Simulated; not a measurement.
# Ca_Ga in GaN (P6_3mc), charge +1, part 2 of 2

One charge state (+1) of a substitutional impurity in GaN (P6_3mc), run in a cell of 72 host atoms with 1 Ga taken out and 1 Ca put in.

Plane-wave PAW DFT, r2SCAN; relaxation and single points of a defect supercell at fixed charge in a uniform background.

So far: The structure; Relaxation, r2SCAN.

## (2) Relaxation, r2SCAN (continued)

Level of this step: plane-wave PAW DFT, r2SCAN; relaxation of all atoms of a defect supercell at fixed charge in a uniform background; PAW set soft_1.

Step by step:

```tsv
step	energy less that of the first step (eV)	largest force component (eV/Å)
1	0.0000	5.6597
2	-3.4127	1.9363
3	-3.8545	2.7134
4	-4.2400	0.1272
5	-4.2432	0.0847
6	-4.2452	0.0331
7	-4.2444	0.0941
8	-4.2459	0.0063
```

Relaxation step 7 was tried and not accepted.

The atoms that moved most (Å, from the sites as typed, ahead of the random displacement, the mean shift of all atoms taken out):

```tsv
atom	dx	dy	dz	length
N35	0.255	-0.146	-0.095	0.309
N43	-0.007	0.290	-0.099	0.306
N11	-0.246	-0.132	-0.094	0.295
N40	0.003	-0.003	0.220	0.220
Ga33	0.053	-0.032	-0.059	0.086
Ga9	-0.049	-0.032	-0.053	0.079
Ga41	0.003	0.049	-0.061	0.078
Ca34	0.012	-0.001	-0.068	0.069
```

The largest force component ends at 0.0063 eV/Å, within the tolerance of 0.02 eV/Å. The energy fell by 4.25 eV, counted from the randomly displaced start.

Neighbours of Ca34 at the end:

```tsv
atom	distance (Å)
N35	2.223
N11	2.228
N43	2.231
N40	2.241
N36	3.097
Ga33	3.200
Ga41	3.201
Ga9	3.206
Ga58	3.217
Ga26	3.222
Ga66	3.223
Ga2	3.225
Ga42	3.233
Ga10	3.235
```

## (3) Single point on the relaxed structure

The relaxed structure is kept and the sampling changed to a 2×2×2 shifted mesh. This run also reports how far each state near the gap is spread, and the spin density at the nuclei.

The sampling is now a 2×2×2 shifted mesh.

The input, qp1_M2.point/input.yaml:

```yaml
crystal:
  checkpoint: "../qp1_M2.relax.run"
  host: checkpoint
total_charge: 1
basis:
  ecutwfc: 500
  xc_grid: 2
hamiltonian:
  xc: r2scan
  pseudopotentials: { kind: paw, paw: { folder: soft_1 } }
kpoints:
  mp_grid: { grid: [2, 2, 2], shift: [0.5, 0.5, 0.5] }
magnetization:
  spin_polarized: true
  initial_magnetization: 2
  spin_locking: { lock_magnetization: hard }
scf:
  occupations: { method: fermi_dirac, width: 0.01 }
  max_iter: 60
output:
  forces: true
  eigenvalues: true
  charged_corrections:
    epsilon: [5.83, 5.83, 6.02]
    static_epsilon: [10.1, 10.1, 11.19]
    defect_position: [0.444444, 0.555556, 0.499553]
  eigenstates: { localisation: true }
  populations: true
  efg: {}
checkpoint:
  read: "../qp1_M2.relax.run"
  write: "../qp1_M2.point.run"
  compress: false
  write_wavefunctions: false
  write_every: 100000
```

Started as:

```console
$ dft run input.yaml --threads 4 --pin off --max-ram 15073MiB --backend cpu --events-out ev --progress --plain --runs-dir out
```

Numbers of over 12 decimals in the logs are rounded to 6 here.

What it wrote:

```text
[...]
crystal.checkpoint: the structure is that of <dir>, a `relax` run, at its step 8: its result, under r2scan at a charge of 1 e; 72 atoms read, 0 with a starting moment; crystal.structure_sha256 for this input is
[...]
Crystal: 72 atoms, lattice volume = 818.845 Å³
Basis set: ecut = 500 eV, 20899 PW (Γ), exchange–correlation on 144×144×160 points (8 copies of the dense FFT grid, shifted against one another)
Bands: 395, of which v1, the nominal top of the filled ones, is band 322 counted from 1 (321 counted from 0)
Symmetry: 1 space group operations
[...]
k-points: 4 of 8 (time reversal used)
[...]
Stability of the state it starts from, as read at its close in the collinear treatment: not read, because the mixer in use, unlike msr1, does not test its closes by its own steps (another_mixer); its run was given moments
Starting moments: Σ|m| = 2 μB on 72 of 72 sites; this step starts from the density that it was given
[...]
SCF iter  14: F=-148388.817526 eV  HF=-148388.817526 eV  |F-HF|=6.11e-10  |Δ(HF+E_count)|=   6.78e-9  Δρ=1.37e-6 (↑1.11e-6 ↓1.37e-6)  dr2=3.42e-8  dr2_τ=3.18e-10  dr2_m=9.24e-10  M=2.000 μB ∫|m|=2.375 μB  ethr=1.30e-11  ⟨swp⟩=3.0  Hψ=7270  notcnv=0
SCF 1 converged in 14 iterations: F = -148388.817526 eV  dr2 = 3.42e-8
[...]
this state was not tested for a lower state beside it, because the mixer in use, unlike msr1, does not test its closes by its own steps (another_mixer; see scf.mixing.algorithm and scf.lower_state_search)
SCF converged after 14 iterations
Magnetization: 2.0000 μB (323.0000 up, 321.0000 down)
Absolute magnetization: 2.3776 μB (∫|ρ↑−ρ↓|, with the PAW one-centre terms)
[...]
Per-site moments (μB) at R_I (Å): [(0.000136723, 0.799282), (0.00244682, 0.787274), (0.010470, 0.800832), [... 69 left out ...]
Free energy (F): -148388.817526 eV
[...]
Internal energy: -148388.817116 eV  (E = F + TS)
E sigma→0 (E₀):  -148388.817321 eV
Entropy (-TS):   -0.000410 eV (-0.006 meV/atom)
Fermi energy:    9.412446 (↑ 11.070802, ↓ 9.406007) eV
[...]
--- Forces (eV/Å), atoms counted from 1 ---
  atom   1  Ga     0.02453533    -0.00294396     0.01302799
  atom   2  Ga     0.01076558    -0.00065285     0.01795783
  [... 8 atoms left out ...]
  atom  11  N     -0.00391431    -0.07049573    -0.00346762
  [... 22 atoms left out ...]
  atom  34  Ca    -0.04461896     0.04235495    -0.02397402
  atom  35  N      0.04976855    -0.06162286    -0.04908873
  atom  36  N     -0.02519015     0.01135783     0.01755887
  [... 3 atoms left out ...]
  atom  40  N     -0.02477292     0.00830654    -0.00654231
  [... 1 atom left out ...]
  atom  42  Ga     0.04068658     0.01141486     0.02521487
  atom  43  N      0.06765391     0.00502294    -0.00498639
  [... 14 atoms left out ...]
  atom  58  Ga     0.00610557    -0.01980059     0.02530473
  [... 7 atoms left out ...]
  atom  66  Ga    -0.04860405    -0.04239410     0.01799602
  [... 6 atoms left out ...]
  max |Σ_I F_I| component: 1.03e-2 eV/Å
--- PAW observables at the nuclei: V_zz in 10²¹ V/m², potentials from the cell's mean, atoms counted from 1 ---
  [... 2 lines on atoms farther from the defect left out ...]
  atom   2  Ga V_zz =    -2.440016   η = 0.6837   by run symmetry: allowed
            electrostatic potential = -4135.208858 V   contact ρ = 191345.157803 e/Å³   contact ρ_s (e/Å³): all electrons -0.651229, valence -0.642212
  [... 16 lines on atoms farther from the defect left out ...]
  atom  11  N  V_zz =    -0.845071   η = 0.7262   by run symmetry: allowed
[...]
atom  34  Ca V_zz =    -0.352323   η = 0.3891   by run symmetry: allowed
[...]
atom  35  N  V_zz =    +0.917286   η = 0.7009   by run symmetry: allowed
[...]
atom  36  N  V_zz =    -0.217139   η = 0.1023   by run symmetry: allowed
[...]
atom  40  N  V_zz =    -3.019585   η = 0.0102   by run symmetry: allowed
[...]
atom  42  Ga V_zz =    -2.515916   η = 0.9281   by run symmetry: allowed
[...]
atom  43  N  V_zz =    +0.842394   η = 0.8689   by run symmetry: allowed
[...]
atom  58  Ga V_zz =    -2.457153   η = 0.9511   by run symmetry: allowed
[...]
atom  66  Ga V_zz =    -2.404404   η = 0.7827   by run symmetry: allowed
[...]
F Makov-Payne    = n/a  (the rows are of the electrons' constant alone; dft place-levels tells what screens the charge)
[...]
--- Band table (eV; the first three rows and the last of 8) ---
[...]
[... further k-points left out ...]
--- Löwdin populations: 72 sites ---
  site symbol       q [e]    m [muB]
     0     Ga     12.1361    -0.0024
     1     Ga     12.1751    -0.0185
  [... 8 atoms left out ...]
    10      N      5.8601     0.3676
  [... 22 atoms left out ...]
    33     Ca      8.1673     0.0062
    34      N      5.8486     0.4031
    35      N      5.7984     0.0826
  [... 3 atoms left out ...]
    39      N      5.9332     0.1437
  [... 1 atom left out ...]
    41     Ga     12.1744    -0.0202
    42      N      5.8507     0.3921
  [... 14 atoms left out ...]
    57     Ga     12.1755    -0.0203
  [... 7 atoms left out ...]
    65     Ga     12.1758    -0.0195
  [... 6 atoms left out ...]
  spilling = 0.002060 (of n_electrons = 644.000000)
```

It took 8.1 min on 4 threads of Arm Neoverse V2, shared host; peak memory 8 GiB.

Under r2SCAN at a 2×2×2 shifted mesh the largest force component on this structure is 0.10 eV/Å.

States next to the filling edge at the first k-point, on the run's own zero (eigenstates.tsv). The participation number counts the atoms that a state is spread over, of 72; bands count from 0.

```tsv
spin	band	energy (eV)	occupation	participation	largest share on	share
down	315	8.877	1.00	41.3	N16	0.05
down	316	8.926	1.00	42.9	N32	0.05
down	317	8.975	1.00	39.8	N35	0.05
down	318	9.114	1.00	28.5	N40	0.11
down	319	9.187	1.00	36.6	N11	0.08
down	320	9.207	1.00	23.7	N40	0.12
down	321	9.457	0.01	12.5	N40	0.16
down	322	9.663	0.00	7.9	N35	0.27
down	323	13.438	0.00	68.4	N19	0.02
down	324	14.127	0.00	56.0	Ca34	0.04
down	325	14.242	0.00	58.8	N36	0.03
up	317	8.847	1.00	42.7	N39	0.05
up	318	8.892	1.00	43.0	N31	0.04
up	319	8.914	1.00	42.0	N28	0.04
up	320	8.996	1.00	23.2	N40	0.16
up	321	9.157	1.00	37.3	N40	0.09
up	322	9.183	1.00	43.5	N71	0.04
up	323	13.389	0.00	68.4	N19	0.02
up	324	14.087	0.00	55.1	Ca34	0.04
up	325	14.185	0.00	59.2	N36	0.03
up	326	14.393	0.00	58.7	Ca34	0.06
up	327	14.479	0.00	61.9	Ca34	0.03
```

Under r2SCAN at the first k-point of a 2×2×2 shifted mesh, the highest filled state is spin down, spread over 24 of 72 atoms, and the lowest empty one, 0.25 eV above it, is spin down, spread over 13 of 72 atoms.

Valence electrons by atom (Löwdin), nearest atoms first, with the excess over far atoms of the same element, which can also hold differences between inequivalent host sites (the log counts sites from 0):

```tsv
atom	distance from the centre (Å)	electrons	excess
Ca34	0.06	8.167	-
N40	2.18	5.933	0.128
N11	2.24	5.860	0.055
N43	2.25	5.851	0.046
N35	2.25	5.849	0.044
N36	3.16	5.798	-0.007
Ga66	3.22	12.176	0.041
Ga58	3.22	12.175	0.041
```

The largest moments in the atoms' spheres: N35 0.29, N43 0.28, N11 0.26, N27 0.12, N59 0.12, N51 0.11 μB.

Contact couplings A = (2/3) μ0 ge μB gN μN ρs / (2S h), for each element's most abundant magnetic isotope:

```tsv
atom	isotope	distance from the centre (Å)	contact spin density (e/Å³)	A (MHz)
Ga42	69Ga	3.22	-0.695	-55.4
Ga58	69Ga	3.22	-0.689	-54.9
Ga26	69Ga	3.23	-0.689	-54.9
Ga10	69Ga	3.23	-0.674	-53.8
Ga66	69Ga	3.22	-0.665	-53.0
Ga2	69Ga	3.22	-0.651	-51.9
Ga41	69Ga	3.25	-0.488	-38.9
Ga33	69Ga	3.26	-0.484	-38.6
Ga9	69Ga	3.25	-0.473	-37.7
Ga50	69Ga	5.51	-0.429	-34.2
```

From the caveats of place-levels on the r2SCAN run of this state at a 2×2×2 shifted mesh, each cut to its opening words:

- charge +1 (2 μB): it parts from the run at its places by a charge that spreads by about 1.6 Å along one vector (1.4 Å or more is wide), by its potential at epsilon [5.83, 5.83, [...]
- charge +1 (2 μB): a band-filling correction moves a carrier to the host's band edge, which changes its energy by -0.153 eV
- charge +1 (2 μB): its alignment with the host at atomic sites is doubtful: the mean over the far sites moves by -0.0885 eV from their farther parts to their nearer, more than [...]
- charge +1 (2 μB): its displacements don't fall off away from the defect: farther atoms stand 0.016 Å off the host's places
- charge +1 (2 μB): flagged: stability check not made

## (4) What came out

| Property | Result |
| --- | --- |
| charge | +1 |
| total moment | 2.00 μB, locked in the input |
| energy gained in the first finished relaxation of this state as set up | 4.25 eV, from the randomly displaced start |
| largest displacement from the ideal sites | 0.31 Å |
| neighbours of Ca34 | N 2.22, N 2.23, N 2.23, N 2.24, N 3.10, Ga 3.20, Ga 3.20, Ga 3.21, Ga 3.22, Ga 3.22, Ga 3.22, Ga 3.22, Ga 3.23, Ga 3.23 Å |
| move of Ca34 off its site | 0.07 Å |
| highest filled state at the first k-point | spin down, spread over 24 of 72 atoms |
| lowest empty state at the first k-point | 0.25 eV above it, spin down, spread over 13 of 72 atoms |
| largest moment in an atom's sphere | 0.29 μB on N35; 2 others come within a tenth of that |

What this shows: At charge +1 the cell relaxes by 4.25 eV from its start (a figure that depends in part on that start) in its first finished relaxation; after the last one (r2SCAN) atoms stand up to 0.31 Å from the ideal sites; at the first k-point the highest filled state is spread over 24 of 72 atoms and the lowest empty one lies 0.25 eV above it. place-levels (r2SCAN) holds charge +1 at 2 μB (lowest) and 0 μB (0.12 eV over the lowest), and puts (+1/0) at 0.00 eV (with band filling) above the valence top, with a gap of 2.35 eV. The energy fell by 4.246 eV from the randomly displaced start; against the sites as typed, N35 ends farthest off, by 0.31 Å, once the mean shift is taken out. Against a neutral run at the same places, place-levels reads the difference in charge as wide (1.61 Å where it is widest against the cell, wide from 1.43 Å); the carrier so read can be that of either run. Under r2SCAN at a 2×2×2 shifted mesh, the place-levels run that reads this state adds a band-filling term of -0.15 eV, which it does where it finds carriers beyond a band edge of the host. Under r2SCAN the spin or a carrier reads as spread out; as far as it is, those hyperfine couplings shrink as the cell grows and aren't those of a centre alone. Limits: r2SCAN makes the gap too small and tends to spread out bound carriers.

[Logs are printed without paths, hosts, clocks, repeated set-up lines and the standing remarks that a program may print on its own settings, such as how far it seeks lower states.]

[Hosts, paths, dates, database ids (printed as entryN), source tags and the programs' standing remarks are cut or masked in the printed files.]

[A defect's name tells the site on which it was built; relaxed atoms can leave that site.]

[For some hosts the program warned that the k-mesh of the response run may be too coarse for force constants and the static dielectric constant; such warnings are not shown here.]
